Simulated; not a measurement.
# Cost against accuracy in the optics of SnTe

How far do the settings move the optical read-outs of SnTe? The cell comes from an older database entry, whose edges can differ from later determinations, mostly by under a per cent.

Method: DFT, PBE, plane-wave PAW, default files, scalar-relativistic, independent-particle optical response without local fields.

The database entry behind the starting cell differs from later determinations by our own check (about 0.3 % short), so it need not match the best structure at ambient conditions.

### 1. Starting point

It takes space group Fm-3m (No. 225, cubic). The conventional cell has a = 6.302 Å, b = 6.302 Å, c = 6.302 Å, α = 90.00°, β = 90.00°, γ = 90.00°. Nearest to Te lie 6 Sn at 3.15 Å. Nearest to Sn lie 6 Te at 3.15 Å. Farther neighbours and most contacts between anions are not listed.

### 2. Spectrum

The spectrum is a sum over vertical transitions between filled and empty bands at the fixed density, so many empty bands are needed.

File input.yaml:

```yaml
crystal:
  lattice:
    - [0.0, 3.15085, 3.15085]
    - [3.15085, 0.0, 3.15085]
    - [3.15085, 3.15085, 0.0]
  atoms:
    - { symbol: Te, position: [0.5, 0.5, 0.5] }
    - { symbol: Sn, position: [0.0, 0.0, 0.0] }
kpoints:
  mp_grid: { grid: [8, 8, 8] }
scf:
  occupations: { method: fermi_dirac, width: 0.05 }
hamiltonian:
  xc: pbe
  pseudopotentials: { kind: paw }
output:
  optics:
    e_range: [0, 22]
    de: 0.05
    sigma: 0.1
    drude_damping: 0.1
    nscf_kmesh: { grid: [14, 14, 14] }
    bands: { spectra_wanted_up_to: 22 }
```

On the command line:

```sh
dft run input.yaml --threads 4 --pin off --max-ram 8192MiB --backend cpu --events-out ev --progress --plain --runs-dir out
```

Numbers of over 12 decimals in the logs are rounded to 6 here.

The log of the run:

```text
[...]
Crystal: 2 atoms, lattice volume = 62.562 Å³
Basis set: ecut = 420 eV, 1243 PW (Γ)
Bands: 19, of which v1, the nominal top of the filled ones, is band 15 counted from 1 (14 counted from 0)
[...]
Space group: Fm-3m (ITA 225), of the structure as read, at distance tolerance 4.0e-5 Å
k-points: 29 of 512
[...]
SCF 1 converged in 10 iterations: F = -13004.723109 eV  dr2 = 1.11e-13
[...]
SCF converged after 10 iterations
Free energy (F): -13004.723109 eV
[...]
Fermi energy:    9.749470 eV
[...]
(head of the table of spectra)
# intraband_term = drude
# n_periodic_directions = 3
# eps1_interband_at_0(xx yy zz xy xz yz) = 73.654447 73.654447 73.654447 0.000000 -0.000000 -0.000000
# eps1_interband_at_0_completed(xx yy zz) = 73.700028 73.700028 73.700028
# k_sum = mesh_cells
# eps2_relative_error = 0.0009
# drude_weight_relative_error = 0.0059
# eps1_interband_at_0_relative_error = 0.0037
# f_sum_interband_n_eff(xx yy zz) = 24.918414 24.918414 24.918414
# f_sum_interband_n_eff_momentum_only(xx yy zz) = 11.601252 11.601252 11.601252
# fermi_ev = 9.669681
# fermi_mp_grid = 14 14 14
# fermi_mp_shift = 0 0 0
# occupation_method = fermi_dirac
# smearing_width_ev = 5e-2
# drude_damping_ev = 1e-1
# drude_plasma_energy_squared_ev2(xx yy zz xy xz yz) = 0.263560 0.263560 0.263560 0.000000 0.000000 0.000000
# drude_plasma_energy_ev(xx yy zz) = 0.513381 0.513381 0.513381
# f_sum_intraband_n_eff(xx yy zz) = 0.011959 0.011959 0.011959
# f_sum_n_eff(xx yy zz) = 24.930372 24.930372 24.930372 of n_electrons = 30.000000
```

Wall time 54 s (4 threads of Arm Neoverse V2, shared host); peak memory 1.4 GiB.

Numbers from this step:

- main peak of the optical conductivity above 1 eV, first axis: 1.576 eV
- centre of weight of the strongest loss peak in the window: 14.80 eV
- Drude plasma energy, first axis: 0.5134 eV
- bands summed: 55
- spectra valid up to: 32.83 eV
- program's estimate of the k-sum error in Im epsilon: 0.09 %
- electrons in the f-sum: 24.93

Table of Im ε, any direction by photon energy; read off at these points:

| photon energy (eV) | Im ε, any direction |
| --- | --- |
| 0.5 | 19.4 |
| 1.0 | 66.1 |
| 1.5 | 103 |
| 2.0 | 31.6 |
| 2.5 | 22.1 |
| 3.0 | 9.81 |
| 3.5 | 5.14 |
| 4.0 | 3.27 |
| 4.5 | 2.08 |
| 5.0 | 2.04 |
| 5.5 | 4.90 |
| 6.0 | 5.83 |
| 6.5 | 6.29 |
| 7.0 | 4.11 |
| 7.5 | 2.71 |
| 8.0 | 2.03 |
| 8.5 | 1.94 |
| 9.0 | 1.40 |
| 9.5 | 1.13 |
| 10.0 | 0.980 |
| 10.5 | 0.793 |
| 11.0 | 0.698 |
| 11.5 | 0.576 |
| 12.0 | 0.506 |
| 12.5 | 0.500 |
| 13.0 | 0.410 |
| 13.5 | 0.353 |
| 14.0 | 0.316 |
| 14.5 | 0.290 |
| 15.0 | 0.293 |
| 15.5 | 0.277 |
| 16.0 | 0.270 |
| 16.5 | 0.204 |
| 17.0 | 0.159 |
| 17.5 | 0.173 |
| 18.0 | 0.141 |
| 18.5 | 0.132 |
| 19.0 | 0.113 |
| 19.5 | 0.109 |
| 20.0 | 0.0982 |
| 20.5 | 0.0937 |
| 21.0 | 0.0906 |
| 21.5 | 0.0819 |
| 22.0 | 0.0777 |

The Im ε, any direction has its highest peak at 1.55 eV.

### 3. Sum at the mesh points, 13×13×13

Without k·p interpolation the sum runs over the mesh points alone, as most programs do it; it is cheaper and noisier.

input.yaml, as its differences from that of step 2:

```diff
@@ -21,3 +21,4 @@
     drude_damping: 0.1
-    nscf_kmesh: { grid: [14, 14, 14] }
+    nscf_kmesh: { grid: [13, 13, 13] }
+    kdotp_interpolation: "off"
     bands: { spectra_wanted_up_to: 22 }
```

The log of the run:

```text
[...]
Crystal: 2 atoms, lattice volume = 62.562 Å³
Basis set: ecut = 420 eV, 1243 PW (Γ)
Bands: 19, of which v1, the nominal top of the filled ones, is band 15 counted from 1 (14 counted from 0)
[...]
k-points: 29 of 512
[...]
SCF 1 converged in 10 iterations: F = -13004.723109 eV  dr2 = 1.11e-13
[...]
SCF converged after 10 iterations
Free energy (F): -13004.723109 eV
[...]
Fermi energy:    9.749470 eV
[...]
(head of the table of spectra)
# intraband_term = drude
# n_periodic_directions = 3
[...]
# eps1_interband_at_0_completed(xx yy zz) = 69.819493 69.819493 69.819493
# k_sum = mesh_points (output.optics.kdotp_interpolation: off)
# f_sum_interband_n_eff(xx yy zz) = 24.901966 24.901966 24.901966
# f_sum_interband_n_eff_momentum_only(xx yy zz) = 11.580162 11.580162 11.580162
# fermi_ev = 9.724818
# fermi_mp_grid = 13 13 13
# fermi_mp_shift = 0 0 0
# occupation_method = fermi_dirac
# smearing_width_ev = 5e-2
# intraband_participation_number = 35.533594 of 2197 mesh points
# intraband_mesh_spread = 5.943066
# drude_damping_ev = 1e-1
[...]
# drude_plasma_energy_ev(xx yy zz) = 0.351073 0.351073 0.351073
# intraband_mesh_error_estimate(xx yy zz lowest highest) = -0.920494 -0.920494 -0.920494 -0.920494 -0.920494
# f_sum_intraband_n_eff(xx yy zz) = 0.005592 0.005592 0.005592
# f_sum_n_eff(xx yy zz) = 24.907570 24.907570 24.907570 of n_electrons = 30.000000
```

Elapsed: 7.8 s, on 4 threads; peak memory 0.56 GiB.

This step gave:

- centre of weight of the strongest loss peak in the window: 14.78 eV
- Drude plasma energy, first axis: 0.3511 eV
- spectra valid up to: 32.97 eV
- electrons in the f-sum: 24.91

The sum runs over mesh points 0.13 Å⁻¹ apart with no interpolation, so peaks are partly noise of the mesh, and the Drude plasma energy, a sum over the Fermi surface, isn't converged.

The Im ε has structure finer than the step of the table below, so its rows give means over 1 eV, whole bins alone (the curve runs from 0.3 to 22 eV). Peaks (eV: height): base run 1.6: 105; sum at the mesh points, 13×13×13 0.9: 78.9, 1.3: 96.7, 1.6: 119, 2.2: 34.2.

The runs together. The Im ε by photon energy; means over each step:

| photon energy (eV) | base run | sum at the mesh points, 13×13×13 |
| --- | --- | --- |
| 1 | 59.6 | 58.7 |
| 2 | 48.0 | 48.8 |
| 3 | 11.0 | 12.0 |
| 4 | 3.33 | 3.09 |
| 5 | 2.94 | 2.86 |
| 6 | 5.39 | 5.53 |
| 7 | 4.31 | 4.32 |
| 8 | 2.16 | 2.09 |
| 9 | 1.45 | 1.47 |
| 10 | 0.973 | 0.973 |
| 11 | 0.691 | 0.664 |
| 12 | 0.521 | 0.534 |
| 13 | 0.420 | 0.409 |
| 14 | 0.317 | 0.325 |
| 15 | 0.290 | 0.287 |
| 16 | 0.251 | 0.256 |
| 17 | 0.178 | 0.173 |
| 18 | 0.142 | 0.143 |
| 19 | 0.117 | 0.114 |
| 20 | 0.0999 | 0.109 |
| 21 | 0.0898 | 0.0871 |

The Drude plasma energy along the first axis goes from 0.513 to 0.351 eV and the centre of weight of the strongest loss peak stays at 14.8 eV, in 14 % of the base run's time.

### 4. Norm-conserving files

Norm-conserving potentials need a higher cutoff and treat the core region otherwise than PAW, so they check the potentials.

This step: DFT, PBE, plane waves, norm-conserving files, scalar-relativistic, independent-particle optical response without local fields.

input.yaml, the sections that differ from step 3:

```yaml
hamiltonian:
  xc: pbe
  pseudopotentials: { kind: nc }
output:
  optics:
    e_range: [0, 22]
    de: 0.05
    sigma: 0.1
    drude_damping: 0.1
    nscf_kmesh: { grid: [14, 14, 14] }
    bands: { spectra_wanted_up_to: 22 }
# crystal, kpoints, scf: as in step 3
```

The log of the run:

```text
[...]
Crystal: 2 atoms, lattice volume = 62.562 Å³
Basis set: ecut = 1120 eV, 5209 PW (Γ)
Bands: 19, of which v1, the nominal top of the filled ones, is band 15 counted from 1 (14 counted from 0)
[...]
k-points: 29 of 512
[...]
SCF 1 converged in 7 iterations: F = -5172.007661 eV  dr2 = 1.40e-8
[...]
SCF converged after 7 iterations
Free energy (F): -5172.007661 eV
[...]
Fermi energy:    9.867116 eV
[...]
(head of the table of spectra)
# intraband_term = drude
# n_periodic_directions = 3
[...]
# eps1_interband_at_0_completed(xx yy zz) = 73.921852 73.921852 73.921852
# k_sum = mesh_cells
# eps2_relative_error = 0.0010
# drude_weight_relative_error = 0.0071
# eps1_interband_at_0_relative_error = 0.0037
# f_sum_interband_n_eff(xx yy zz) = 25.481795 25.481795 25.481795
# f_sum_interband_n_eff_momentum_only(xx yy zz) = 30.315404 30.315404 30.315404
# fermi_ev = 9.787195
# fermi_mp_grid = 14 14 14
# fermi_mp_shift = 0 0 0
# occupation_method = fermi_dirac
# smearing_width_ev = 5e-2
# drude_damping_ev = 1e-1
[...]
# drude_plasma_energy_ev(xx yy zz) = 0.514908 0.514908 0.514908
# f_sum_intraband_n_eff(xx yy zz) = 0.012030 0.012030 0.012030
# f_sum_n_eff(xx yy zz) = 25.493824 25.493824 25.493824 of n_electrons = 30.000000
```

Wall time 82 s (4 threads); peak memory 2.6 GiB.

Numbers from this step:

- centre of weight of the strongest loss peak in the window: 14.75 eV
- Drude plasma energy, first axis: 0.5149 eV
- bands summed: 57
- spectra valid up to: 34.41 eV
- program's estimate of the k-sum error in Im epsilon: 0.1 %
- electrons in the f-sum: 25.49

The runs together. Table of Im ε by photon energy; read off at these points:

| photon energy (eV) | base run | norm-conserving files |
| --- | --- | --- |
| 0.5 | 19.4 | 19.5 |
| 1.0 | 66.1 | 66.2 |
| 1.5 | 103 | 103 |
| 2.0 | 31.6 | 31.6 |
| 2.5 | 22.1 | 22.1 |
| 3.0 | 9.81 | 9.81 |
| 3.5 | 5.14 | 5.14 |
| 4.0 | 3.27 | 3.27 |
| 4.5 | 2.08 | 2.08 |
| 5.0 | 2.04 | 2.05 |
| 5.5 | 4.90 | 4.91 |
| 6.0 | 5.83 | 5.83 |
| 6.5 | 6.29 | 6.29 |
| 7.0 | 4.11 | 4.10 |
| 7.5 | 2.71 | 2.71 |
| 8.0 | 2.03 | 2.02 |
| 8.5 | 1.94 | 1.94 |
| 9.0 | 1.40 | 1.39 |
| 9.5 | 1.13 | 1.13 |
| 10.0 | 0.980 | 0.979 |
| 10.5 | 0.793 | 0.792 |
| 11.0 | 0.698 | 0.697 |
| 11.5 | 0.576 | 0.575 |
| 12.0 | 0.506 | 0.505 |
| 12.5 | 0.500 | 0.499 |
| 13.0 | 0.410 | 0.410 |
| 13.5 | 0.353 | 0.352 |
| 14.0 | 0.316 | 0.315 |
| 14.5 | 0.290 | 0.290 |
| 15.0 | 0.293 | 0.293 |
| 15.5 | 0.277 | 0.277 |
| 16.0 | 0.270 | 0.269 |
| 16.5 | 0.204 | 0.205 |
| 17.0 | 0.159 | 0.159 |
| 17.5 | 0.173 | 0.173 |
| 18.0 | 0.141 | 0.141 |
| 18.5 | 0.132 | 0.132 |
| 19.0 | 0.113 | 0.113 |
| 19.5 | 0.109 | 0.110 |
| 20.0 | 0.0982 | 0.0985 |
| 20.5 | 0.0937 | 0.0941 |
| 21.0 | 0.0906 | 0.0910 |
| 21.5 | 0.0819 | 0.0824 |
| 22.0 | 0.0777 | 0.0776 |

The conductivity's main peak above 1 eV stays at 1.58 eV, the Drude plasma energy along the first axis goes from 0.513 to 0.515 eV and the centre of weight of the strongest loss peak goes from 14.8 to 14.7 eV, at 1.5 times the base run's time.

### 5. The ladder

Times are for 4 threads of Arm Neoverse V2, shared host. Results by setting:

| no. | run | Drude plasma energy, first axis (eV) | centre of weight of the strongest loss peak in the window (eV) | time | memory (GiB) |
| --- | --- | --- | --- | --- | --- |
| 1 | spectrum | 0.5134 | 14.80 | 54 s | 1.4 |
| 2 | sum at the mesh points, 13×13×13 (k not converged) | 0.3511 | 14.78 | 7.8 s | 0.56 |
| 3 | norm-conserving files | 0.5149 | 14.75 | 82 s | 2.6 |

### 6. Summary of results

```
main peak of the optical conductivity above 1 eV, first axis          : 1.58 eV
Drude plasma energy, first axis                                       : 0.513 eV
centre of weight of the strongest loss peak in the window, first axis : 14.8 eV
```

What this shows: The Drude plasma energy along the first axis moves most in “sum at the mesh points, 13×13×13” (-32 %). It changes by under 1 % in “norm-conserving files”. Along x the bare Drude plasma energy is 0.5 eV; Re ε first rises through zero at 5.07 eV, higher, since interband strength adds to the carriers'. Im ε is 2.3 there, so the loss peak at that energy is weak. Across the runs of step 5 the Drude plasma energy, first axis runs from 0.351 eV (sum at the mesh points, 13×13×13 (k not converged)) to 0.515 eV (norm-conserving files), while the wall time spans a factor of 10. In the base run ε includes the program's bounded estimate of what the bands above those summed add. The carriers' damping of 0.1 eV is typed, not computed; at 0.8 eV the carriers give 0 % of Im ε along the first axis; the rest comes from the sum over bands, which at low energy also holds close bands and the noise of the mesh. Spin-orbit coupling is left out although heavy atoms are present. The gap is so small that the smearing puts carriers across it; at a true gap they would be absent, and excitons are missing too. The Fermi-Dirac width of 0.05 eV acts as an electron temperature of 580 K in the carriers' term.

[Logs are printed without paths, hosts, clocks, repeated set-up lines and the standing remarks that a program may print on its own settings, such as how far it seeks lower states.]

[Hosts, paths, dates, database ids (printed as entryN), source tags and the programs' standing remarks are cut or masked in the printed files.]
